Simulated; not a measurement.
## Formation energy and levels of the self-interstitial F_i (6-fold void) in LiTaF6 (R-3)

Charge states of F_i (6-fold void) in LiTaF6 (R-3), set against the band edges. Model: a cell of 64 host atoms with 1 F put in.

Program: an electronic-structure code. Level of theory: place-levels on LDA runs: charge-transition levels and formation energies with image-charge correction and potential alignment at the atomic sites. Results are calculated unless marked as measured.

**1. Starting point**

The cell holds 65 atoms: 8 Li, 8 Ta and 49 F. Its edges and angles: a = 10.633 Å, b = 10.633 Å, c = 10.633 Å, α = 56.4°, β = 56.4°, γ = 56.4°. It derives from LiTaF6 (space group R-3). Nearest the centre at fractional (0.403, 0.403, 0.403): F65 at 0.00 Å, F14 at 2.08 Å, F40 at 2.08 Å, F23 at 2.08 Å, F36 at 2.15 Å, F13 at 2.15 Å, F19 at 2.15 Å, Ta58 at 2.59 Å.

As a file:

```xyz
65
Lattice="5.0267 2.9022 8.9092 -5.0267 2.9022 8.9092 0.0000 -5.8043 8.9092" Properties=species:S:1:pos:R:3 pbc="T T T"
Li    0.0000    0.0000    6.6819
Ta    0.0000    0.0000    0.0000
F     0.9809   -1.2412    7.8146
F    -1.5653   -0.2289    7.8146
F     0.5844    1.4701    7.8146
F    -0.9809    1.2412    5.5492
F     1.5653    0.2289    5.5492
F    -0.5844   -1.4701    5.5492
Li    0.0000   -2.9022   11.1365
Ta    0.0000   -2.9022    4.4546
F     0.9809   -4.1433   12.2692
F    -1.5653   -3.1311   12.2692
F     0.5844   -1.4321   12.2692
F    -0.9809   -1.6610   10.0038
F     1.5653   -2.6733   10.0038
F    -0.5844   -4.3722   10.0038
Li   -2.5134    1.4511   11.1365
Ta   -2.5134    1.4511    4.4546
F    -1.5325    0.2099   12.2692
F    -4.0787    1.2222   12.2692
F    -1.9289    2.9211   12.2692
F    -3.4942    2.6923   10.0038
F    -0.9480    1.6800   10.0038
F    -3.0978   -0.0190   10.0038
Li   -2.5134   -1.4511   15.5911
Ta   -2.5134   -1.4511    8.9092
F    -1.5325   -2.6923   16.7239
F    -4.0787   -1.6800   16.7239
F    -1.9289    0.0190   16.7239
F    -3.4942   -0.2099   14.4584
F    -0.9480   -1.2222   14.4584
F    -3.0978   -2.9211   14.4584
Li    2.5134    1.4511   11.1365
Ta    2.5134    1.4511    4.4546
F     3.4942    0.2099   12.2692
F     0.9480    1.2222   12.2692
F     3.0978    2.9211   12.2692
F     1.5325    2.6923   10.0038
F     4.0787    1.6800   10.0038
F     1.9289   -0.0190   10.0038
Li    2.5134   -1.4511   15.5911
Ta    2.5134   -1.4511    8.9092
F     3.4942   -2.6923   16.7239
F     0.9480   -1.6800   16.7239
F     3.0978    0.0190   16.7239
F     1.5325   -0.2099   14.4584
F     4.0787   -1.2222   14.4584
F     1.9289   -2.9211   14.4584
Li    0.0000    2.9022   15.5911
Ta    0.0000    2.9022    8.9092
F     0.9809    1.6610   16.7239
F    -1.5653    2.6733   16.7239
F     0.5844    4.3722   16.7239
F    -0.9809    4.1433   14.4584
F     1.5653    3.1311   14.4584
F    -0.5844    1.4321   14.4584
Li    0.0000    0.0000   20.0457
Ta    0.0000    0.0000   13.3638
F     0.9809   -1.2412   21.1785
F    -1.5653   -0.2289   21.1785
F     0.5844    1.4701   21.1785
F    -0.9809    1.2412   18.9130
F     1.5653    0.2289   18.9130
F    -0.5844   -1.4701   18.9130
F     0.0000    0.0000   10.7715
```

The host's dielectric constants go in as inputs: 2.33 for the electrons alone, (6.24, 6.24, 6.42) with the ions, computed on the host (DFPT, LDA).

The cell's shortest repeat is 10.1 Å.

**2. Charge states**

Levels follow from differences of total energies between charge states, each relaxed by itself.

Each atom starts 0.05 Å or so off its site in a random direction: a symmetric start keeps its symmetry, and would miss off-centre moves and Jahn–Teller distortions. Forces are taken at one point at (¼, ¼, ¼). The cell holds 1 electron more than the neutral one, with a uniform background that keeps it neutral on the whole.

One of the inputs; charge, spin and start change from state to state.

Input file qm1.relax/input.yaml:

```yaml
crystal:
  lattice:
    - [2.5133515, 1.45108418, 4.45460925]
    - [-2.5133515, 1.45108418, 4.45460925]
    - [0.0, -2.90216831, 4.45460926]
  atoms:
    - { symbol: Li, position: [0.5, 0.5, 0.5] }
    - { symbol: Ta, position: [0.0, 0.0, 0.0] }
    - { symbol: F, position: [0.63733918, 0.24706807, 0.86987392] }
    - { symbol: F, position: [0.24706807, 0.86987392, 0.63733918] }
    - { symbol: F, position: [0.86987392, 0.63733918, 0.24706807] }
    - { symbol: F, position: [0.36266082, 0.75293193, 0.13012608] }
    - { symbol: F, position: [0.75293193, 0.13012608, 0.36266082] }
    - { symbol: F, position: [0.13012608, 0.36266082, 0.75293193] }
  supercell: [2, 2, 2]
  defects:
    - { interstitial: { symbol: F, position: [0.403011, 0.403011, 0.403011] } }
total_charge: -1
basis:
  ecutwfc: 420
  xc_grid: 2
hamiltonian:
  xc: lda
kpoints:
  mp_grid: { grid: [1, 1, 1], shift: [0.25, 0.25, 0.25] }
scf:
  occupations: { method: fixed }
  max_iter: 60
output:
  forces: true
  charged_corrections: { epsilon: 2.33, static_epsilon: [6.24, 6.24, 6.42] }
relax:
  f_tol: 0.02
  max_steps: 80
  random_displacement: { amplitude: 0.05, seed: 3723 }
checkpoint:
  write: "../qm1.relax.run"
  compress: false
  write_wavefunctions: true
  write_every: 100000
```

Command:

```bash
dft run input.yaml --threads 4 --pin off --max-ram 6594MiB --backend cpu --events-out ev --progress --plain --runs-dir out
```

The relaxed structure is kept and the sampling changed to a 2×2×2 shifted mesh.

The run of this state that the levels use, under LDA:

Input file qm1.point/input.yaml:

```yaml
crystal:
  checkpoint: "../qm1.relax.run"
  host: checkpoint
total_charge: -1
basis:
  ecutwfc: 420
  xc_grid: 2
hamiltonian:
  xc: lda
kpoints:
  mp_grid: { grid: [2, 2, 2], shift: [0.5, 0.5, 0.5] }
scf:
  occupations: { method: fermi_dirac, width: 0.01 }
  max_iter: 60
output:
  forces: true
  eigenvalues: true
  charged_corrections:
    epsilon: 2.33
    static_epsilon: [6.24, 6.24, 6.42]
    defect_position: [0.403011, 0.403011, 0.403011]
  eigenstates: { localisation: true }
  populations: true
  band_densities: [{ bands: [v1, v1] }, { bands: [c1, c1] }]
  write_density: true
  write_potential: true
  volumetric_format: npy
  elf: true
checkpoint:
  write: "../qm1.point.run"
  compress: false
  write_wavefunctions: false
  write_every: 100000
```

Relaxations under LDA at one point at (¼, ¼, ¼); times on 4 threads of Arm Neoverse V2, shared host:

```csv
charge,moment (μB),occupations,outcome,steps,largest displacement against the far atoms (Å),time
−1,0,fixed,converged,9,0.51,84 s
0,1,fixed,converged,38,1.78,13 min
+1,0,fixed,not converged,-,-,35 s
+1,0,fermi-dirac,converged,17,1.03,3.3 min
```

Single points under LDA at a 2×2×2 shifted mesh; times on 4 threads of Arm Neoverse V2, shared host:

```csv
charge,moment (μB),occupations,outcome,time
−1,0,fermi-dirac,converged,70 s
0,1,fermi-dirac,converged,4.1 min
+1,0,fermi-dirac,converged,87 s
```

Distances (Å) from F65 to the nearest atoms after relaxation with LDA:

```csv
charge,moment (μB),1.,2.,3.,4.,5.,6.
−1,0,Ta 1.90,F 2.33,F 2.34,F 2.34,F 2.47,F 2.48
0,1,Ta 1.94,Li 2.06,F 2.21,F 2.44,F 2.53,F 2.60
+1,0,F 1.66,F 1.70,F 2.50,F 2.53,F 2.56,Li 2.66
```

**3. place-levels, LDA**

A charged cell interacts with its images and the background, and its potential has another zero than the host's. place-levels removes the first by a point-charge model, screened by the static dielectric constant since the ions have relaxed around the charge, and the second by comparing potentials at atoms far from the defect.

The host is a run of the defect-free crystal in the same cutoffs, grids and k-points, so that basis and sampling errors cancel in part in the differences. The host is run in a cell of 8 atoms on a matching mesh. Its band edges are searched through the zone by a band path, so the gap is smaller than, or equal to, that on the mesh. Chemical potentials are energies per atom of F (F2 molecule), run with the same functional and cutoff.

Input file levels.point.yaml:

```yaml
host:
  run: host.point.run
states: [qm1.point.run, q0_M1.point.run, qp1.point.run]
geometry_from:
  qm1.point.run: qm1.relax.run
  q0_M1.point.run: q0_M1.relax.run
  qp1.point.run: qp1.relax_smeared.run
  host.point.run: host.relax.run
chemical_potentials:
  F:
    energy: -790.693682
    dataset: <sha256 of the dataset>
```

Command:

```bash
dft place-levels levels.point.yaml -- --threads 4 --pin off --max-ram 6594MiB
```

Numbers of over 12 decimals in the logs are rounded to 6 here.

The program printed:

```text
[... repeated set-up lines and file paths are left out, and long positions are rounded to six places ...]
(+1/0) 0.630 eV above the valence edge, 5.928 eV under the conduction edge
(0/-1) 1.835 eV above the valence edge, 4.723 eV under the conduction edge
formation energy of charge +1: +0.119 eV with the Fermi level at the valence edge
formation energy of charge 0: +0.750 eV with the Fermi level at the valence edge
formation energy of charge -1: +2.585 eV with the Fermi level at the valence edge
  edges by lda, gap 6.558 eV; the host is sampled to repeats of 20.11 Å
  the defect's cells are sampled to repeats of 20.11 Å, like sampling
  charge +1: -118038.6778 eV with its correction of +0.358 eV, at epsilon [6.24, 6.24, 6.42], aligned at sites: -0.0001 eV, mean over 23 atomic sites at or beyond 5.03 Å from the defect at [0.4030, 0.4030, 0.4030], with +0.000000 for the charge's moments and [...]
  charge -1: -118034.9191 eV with its correction of +0.195 eV, at epsilon [6.24, 6.24, 6.42], aligned at sites: +0.1633 eV, mean over 23 atomic sites at or beyond 5.03 Å from the defect at [0.4030, 0.4030, 0.4030], with +0.000000 for the charge's moments and [...]
  of states[2] (qp1.point.run): how wide its charge is, is not read beside other atoms or cores, and a band state would take no correction. [...]
  of states[1] (q0_M1.point.run): its alignment at atomic sites does not stand: no potential alignment: what the cell's atoms and the host's sites leave over but for strayed atoms and the sites that these left (strays included: atoms with no site: 1; [...]
  of states[0] (qm1.point.run): how wide its charge is, is not read beside other atoms or cores, and a band state would take no correction. [...]
```

Wall time 0.16 s (4 threads of Arm Neoverse V2, shared host).

Levels between the charges placed, in eV above the valence top:

|  | gap (eV) | (+1/0) | (0/−1) |
| --- | --- | --- | --- |
| LDA | 6.56 | 0.63 | 1.83 |

Corrections by state:

| charge | moment (μB) | image terms and alignment (eV) | band filling (eV) | ε used | over the lowest of its charge, as the program ranks them, band filling apart (eV) |
| --- | --- | --- | --- | --- | --- |
| +1 | 0.0 | 0.358 | - | principal values (6.24, 6.24, 6.42) | 0.000 |
| 0 | 1.0 | 0.000 | - | - | 0.000 |
| −1 | 0.0 | 0.195 | - | principal values (6.24, 6.24, 6.42) | 0.000 |

From the program's caveats on the states, each cut to its opening words:

- charge +1, −1: how wide its charge is, is not read beside other atoms or cores, and a band state would take no correction
- charge +1: its alignment with the host at atomic sites is doubtful: the mean over the far sites moves by -0.3614 eV from their farther parts to their nearer, more than [...]
- charge 0 (1 μB): its alignment at atomic sites does not stand: no potential alignment: what the cell's atoms and the host's sites leave over but for strayed atoms and the sites [...]
- charge 0 (1 μB): its displacements don't fall off away from the defect: farther atoms stand 0.07 Å off the host's places
- charge 0 (1 μB): it set out from the moments of a save, which an earlier run chose
- charge −1: its alignment with the host at atomic sites is doubtful: the mean over the far sites moves by -0.0613 eV from their farther parts to their nearer, more than [...]

Chemical potentials of the elements' reference phases, run alike. Formation energy by charge state (elemental references; gap 6.56 eV):

```
charge  at valence top (eV)  at conduction bottom (eV)  correction included (eV)
    +1                 0.12                       6.68                      0.36
     0                 0.75                       0.75                      0.00
    −1                 2.58                      -3.97                      0.20
```

| Fermi level (eV) | lowest formation energy (eV) |
| --- | --- |
| 0.00 | 0.12 |
| 0.60 | 0.72 |
| 1.19 | 0.75 |
| 1.79 | 0.75 |
| 2.38 | 0.20 |
| 2.98 | -0.39 |
| 3.58 | -0.99 |
| 4.18 | -1.59 |
| 4.77 | -2.19 |
| 5.37 | -2.78 |
| 5.96 | -3.38 |
| 6.56 | -3.97 |

The lowest state changes at 0.63 eV (+1/0) and 1.83 eV (0/−1) above the valence top. The formation energy turns negative for some Fermi levels (elemental references), which would push the Fermi level away from there.

**4. Another choice**

The levels are placed again with one choice changed, to see how much they rest on it.

levels.try0.yaml is levels.point.yaml with these lines changed:

```diff
+epsilon: 500.0
+static_epsilon: 500.0
```

Command:

```bash
dft place-levels levels.try0.yaml -- --threads 4 --pin off --max-ram 6594MiB
```

The program printed:

```text
(+1/0) 0.858 eV above the valence edge, 5.700 eV under the conduction edge
(0/-1) 1.606 eV above the valence edge, 4.952 eV under the conduction edge
formation energy of charge +1: -0.109 eV with the Fermi level at the valence edge
formation energy of charge 0: +0.750 eV with the Fermi level at the valence edge
formation energy of charge -1: +2.356 eV with the Fermi level at the valence edge
  edges by lda, gap 6.558 eV; the host is sampled to repeats of 20.11 Å
[... the lines on each state left out ...]
```

Elapsed: 0.16 s, on 4 threads of Arm Neoverse V2, shared host.

The change: a very large dielectric constant, which removes the point-charge term and changes the alignment.

Levels in eV above the valence top; the changed ones are not the defect's:

|  | gap (eV) | (+1/0) | (0/−1) |
| --- | --- | --- | --- |
| changed | 6.56 | 0.86 | 1.61 |
| as set up | 6.56 | 0.63 | 1.83 |

The largest shift is 0.23 eV.

**5. Results**

| Property | Result |
| --- | --- |
| gap of the host | 6.56 eV (LDA) |
| level (plus 1/0) | 0.63 eV above the valence top |
| level (0/minus 1) | 1.83 eV above the valence top |
| lowest of the charges placed, just above the valence top (0.02 eV) | +1 |
| lowest of the charges placed, just below the conduction bottom (0.02 eV) | −1 |
| lowest formation energy at mid-gap of the charges run, elemental references | -0.69 eV |

What this shows: Of the charges placed (−1, 0 and +1), the lowest changes at 0.63 eV (+1/0) and 1.83 eV (0/−1) above the valence top, in a gap of 6.56 eV. Charges above +1 and below −1 were not placed, so these runs say nothing of levels that involve them. States placed: +1 at 0 μB; 0 at 1 μB; −1 at 0 μB. Other spin states or structures, where not listed, weren't placed. At charge 0 and +1 the atom put in ends up to 1.7 Å from its starting place, so the name tells the start alone and the levels can join different sites. The program doubts the alignment of potentials for at least one state, a sign that the cell is small. What this leaves open: LDA makes the gap too small and tends to spread out bound carriers; where a gas molecule sets a chemical potential or the host's formation energy, its binding is uncorrected; spin–orbit coupling, which can matter with heavy atoms, is left out.

[Logs are printed without paths, hosts, clocks, repeated set-up lines and the standing remarks that a program may print on its own settings, such as how far it seeks lower states.]

[Hosts, paths, dates, database ids (printed as entryN), source tags and the programs' standing remarks are cut or masked in the printed files.]

[Where a table of states has a column of steps, it counts the stored structures, which are thinned; the runs took as many ionic steps or more.]

[A defect's name tells the site on which it was built; relaxed atoms can leave that site.]

[For some hosts the program warned that the k-mesh of the response run may be too coarse for force constants and the static dielectric constant; such warnings are not shown here.]
